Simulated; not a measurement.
# Wachtman's law for the softening of zinc-blende CdS: temperature coefficient and bulk modulus at 800 K

## Problem

Cadmium sulphide is usually measured in its hexagonal wurtzite form. The cubic zinc-blende form is metastable and tends to convert on heating, so its elastic behaviour at high temperature is hard to measure. Anyone estimating thermal stress in a cubic layer still needs to know how fast it softens, and a short formula is handier than a new lattice-dynamical calculation at each temperature.

A quasi-harmonic calculation on the PBE+D3(BJ) level gives the isothermal bulk modulus at zero temperature and at four higher temperatures. It is 54.52 GPa at 300 K and 53.11 GPa at 400 K; the other values are in the table. The starting structure came from the Crystallography Open Database. The modulus at 800 K was calculated too, but is withheld from the fit.

| quantity | symbol | value | unit | origin |
| --- | --- | --- | --- | --- |
| bulk modulus at zero temperature, zero-point motion included | B_0 | 57.99 | GPa | computed [1] |
| withheld temperature | T^* | 800 | K | setting of the series |
| modulus at 500 K (from the table) | B_1 | 51.72 | GPa | computed [1] |
| modulus at 600 K (from the table) | B_2 | 50.34 | GPa | computed [1] |

[1] Computed: unnamed code, DFT PBE+D3(BJ), scalar-relativistic, plane waves, PAW.

(a) Bring Wachtman's law into the form of a straight line and find its two parameters from the rows at 300 to 600 K.

(b) What is the temperature coefficient of the bulk modulus at 300 K?

(c) What modulus does the law predict at 800 K, and what does a plain linear extrapolation give?

(d) Is the difference from the full calculation due to scatter in the fit or to the form of the law?

## Why the modulus follows the thermal energy

In the Mie-Grüneisen picture the vibrations exert a thermal pressure γU/V, where U is the thermal energy without its zero-point part. This pressure swells the crystal, and a swollen crystal is softer. The vibrational free energy also adds its own curvature at fixed volume. Anderson's argument takes the two effects together as roughly proportional to U, with a constant factor. That is the main approximation. In cubic CdS the full calculation shows the second effect to be the larger: below about 100 K the crystal even contracts slightly on heating, yet its modulus already falls.

At low temperature U vanishes fast. At high temperature, for N atoms with Debye temperature θ,

U = 3Nk_B(T − 3θ/8 + …)

Wachtman's empirical form imitates both limits:

B = B₀ − b_W T exp(−T₀/T)

For T well above T₀ it tends to B₀ + b_W T₀ − b_W T, so T₀ should be of the order of 3θ/8, with θ weighted towards the modes that soften B.

## The straight line and its parameters

With B in GPa and T in K, define

X = 10³/T

Y = ln[10³(B₀ − B)/T]

The law then reads Y = a + bX, with a = ln(10³b_W), where b_W is in GPa/K, and b = −T₀/10³. At 300 K, for example, the fall is 57.99 − 54.52 = 3.47 GPa, and

Y = ln(10³ × 3.47/300) = 2.448

The four rows are treated alike. In the table u and w are X and Y less their means.

Fitted rows; u = X less its mean, w = Y less its mean; the sums of the last two columns are S_xx and S_xy (computed: unnamed code, DFT PBE+D3(BJ), scalar-relativistic, plane waves, PAW):

| T (K) | B (GPa) | X | Y | u | w | u² | u·w |
| --- | --- | --- | --- | --- | --- | --- | --- |
| 300 | 54.52 | 3.333 | 2.448 | 0.9580 | −0.0580 | 0.9178 | −0.055564 |
| 400 | 53.11 | 2.500 | 2.501 | 0.1250 | −0.0050 | 0.0156 | −0.000625 |
| 500 | 51.72 | 2.000 | 2.529 | −0.3750 | 0.0230 | 0.1406 | −0.008625 |
| 600 | 50.34 | 1.667 | 2.546 | −0.7080 | 0.0400 | 0.5013 | −0.028320 |
| sum |  | 9.500 | 10.024 |  |  | 1.5753 | −0.093134 |
| mean |  | 2.3750 | 2.5060 |  |  |  |  |

The least-squares slope and intercept are

b = S_xy/S_xx = (−0.093134)/1.5753 = −0.05912

a = Ȳ − bX̄ = 2.5060 + 0.05912 × 2.3750 = 2.6464

The parameters of the law follow:

b_W = exp(2.6464) = 14.1 MPa/K

T₀ = 10³ × 0.05912 = 59.1 K

Residuals of the line, Y less (intercept + slope × X) (arithmetic):

| X | Y | line | residual |
| --- | --- | --- | --- |
| 3.333 | 2.448 | 2.4494 | −0.0014 |
| 2.500 | 2.501 | 2.4986 | 0.0024 |
| 2.000 | 2.529 | 2.5282 | 0.0008 |
| 1.667 | 2.546 | 2.5478 | −0.0018 |

The scatter s is the root of the sum of squared residuals divided by n − 2 = 2, which gives s = 0.0024.

## Temperature coefficient at 300 K

The fitted modulus is

B₃₀₀ = 57.99 − 14.1×10⁻³ × 300 × exp(−59.1/300) = 54.5 GPa

Differentiating the law gives

dB/dT = −b_W exp(−T₀/T)(1 + T₀/T)

and with exp(−59.1/300) = 0.8212,

TC_B = −14.1×10⁻³ × 0.8212 × (1 + 59.1/300)/54.5 = −254×10⁻⁶ /K

The full calculation gives a coefficient roughly 2 % larger in size.

A resonator's frequency goes as the root of a modulus, so a mode governed by B alone would drift by about half this coefficient, with a further term from expansion. Real modes usually involve shear as well, which this calculation does not describe.

## Prediction for 800 K

At the withheld temperature X* = 10³/800 = 1.250. The predicted fall is

ΔB* = 800 × exp(2.6464 − 0.05912 × 1.250)/10³ = 10.5 GPa

so the law predicts B = 57.99 − 10.5 = 47.5 GPa.

The straight line through the rows at 500 and 600 K gives

ΔB*_lin = 57.99 − 50.34 + (1.380/100) × 200 = 10.4 GPa

or a modulus of 47.6 GPa.

The standard error of Y at the withheld point is

σ_pred = s√[1 + 1/n + (X* − X̄)²/S_xx]

σ_pred = 0.0024 × √[1 + 1/4 + (−1.125)²/1.5753] = 0.0034

An error in Y is a relative error in the fall, so this amounts to about 0.3 %, or 0.04 GPa.

| quantity | this estimate | held against | unit | estimate less reference |
| --- | --- | --- | --- | --- |
| fall of the modulus at 800 K, Wachtman | 10.5 | 10.3 (a) | GPa | +0.20 (+1.9 %) |
| the same, straight line | 10.4 | 10.3 (a) | GPa | +0.10 (+1.0 %) |

(a) Full calculation of the withheld temperature, by the program, DFT PBE+D3(BJ), scalar-relativistic, plane waves, PAW.

## Scatter or form?

The reference is the same kind of quasi-harmonic calculation, so the comparison tests the law and not the calculation. The linear extrapolation comes closer but also overshoots the fall, by about 0.1 GPa. For Wachtman's law the table shows 0.20 GPa, but that is the difference of two falls already rounded to 0.1 GPa. The finer figures below make the overshoot somewhat smaller, yet still several times the standard error. That ratio is only a guide, because the scatter of computed rows is misfit and rounding, not random error.

The residuals are negative at both ends and positive between, which suggests curvature. They are hardly larger than the rounding of the moduli, however, and would be weak evidence alone. Further members of the series, not used in the fit, settle the matter.

Further members of the series, neither fitted nor withheld (colder, or next to the withheld row) (computed: unnamed code, DFT PBE+D3(BJ), scalar-relativistic, plane waves, PAW):

| T (K) | B (GPa) |
| --- | --- |
| 100 | 57.25 |
| 200 | 55.92 |
| 700 | 48.99 |

From 300 K upwards the drop per 100 K shrinks steadily: it is 1.41 GPa in the first step, 1.38 GPa between 500 and 600 K, and about 1.3 GPa in the last step to 800 K. The softening slows down, which is also why the straight line overshoots slightly. Wachtman's law cannot do this, since its second derivative

d²B/dT² = −b_W (T₀²/T³) exp(−T₀/T)

is negative at every temperature: the law only steepens towards its limiting slope. Between 600 and 800 K it drops by about 2.8 GPa, against about 2.7 GPa in the full calculation. Before rounding the gap is about 0.14 GPa. A little more is there already at 600 K, where the fall is 57.99 − 50.34 = 7.65 GPa and the fitted line lies 0.0018 above the row in Y. In GPa that is 0.0018 × 7.65 = 0.014. The whole overshoot at 800 K is therefore 0.14 + 0.014 = 0.15 GPa, or, in per cent of the fall, 100 × 0.15 / 10.3 = 1.5. Nearly all of it builds up beyond the fitted rows, so within the computed series the cause is the form of the law.

The physical reason can be narrowed by argument. If the fall were strictly proportional to U, its slope would follow the heat capacity, which does not decrease on heating. The factor between fall and thermal energy must therefore shrink as the crystal warms.

The same flattening lowers Y most in the hottest rows and so makes the fitted T₀ too small. Read as 3θ/8, it would mean a θ near 160 K, which should not be taken for the Debye temperature of the crystal.

## What limits the accuracy

For the extrapolation, the limiting input is the slope carried beyond 600 K: at fixed T₀ the predicted fall is proportional to b_W, so a slope 1 % too steep makes the fall 1 % too large. T₀ is the more fragile parameter. Raising B₀ by 0.01 GPa with the other rows fixed lowers T₀ by about 1 K, yet hardly moves the predicted modulus at 800 K.

For the real material, the computed moduli themselves limit the result. An error of some 10 %, possible for a semiconductor at this level of theory, means about 5 GPa at 800 K, far more than the misfit of the law. If it is a common factor on all moduli, b_W and the fall scale with it, while T₀ and TC_B stay unchanged. If it is a common offset, the fall is unchanged and TC_B varies as 1/B₃₀₀. Explicit anharmonicity at fixed volume is also left out, and it matters most at the hot end.

The program also attaches two warnings to this series. The interpolation of the phonons lacks the quadrupole term, which can affect long-wavelength acoustic modes in a piezoelectric crystal such as cubic CdS, and the settings of the thermal-expansion calculation are flagged. No calculation with either of them changed is given here, so the size of the effect is not known. Such errors need be neither a common factor nor a common offset, and could therefore shift T₀ and TC_B too. The slowing of the softening is a small difference between large moduli; it is established for the computed series, not for the real crystal.

Measured cost of this study's runs, whether or not they are used above (PBE+D3(BJ), CdS, 2 atoms, k-mesh 8×8×8), all on 4 threads of Intel Xeon Platinum 8559C (Emerald Rapids), shared host:

| run | cutoff | q-mesh | runs | wall time |
| --- | --- | --- | --- | --- |
| cell relaxation | 420 eV | – | 2 | 2 s each |
| DFPT phonons and thermal expansion | 487.2 eV | 4×4×4 | 1 | 6.9 min |
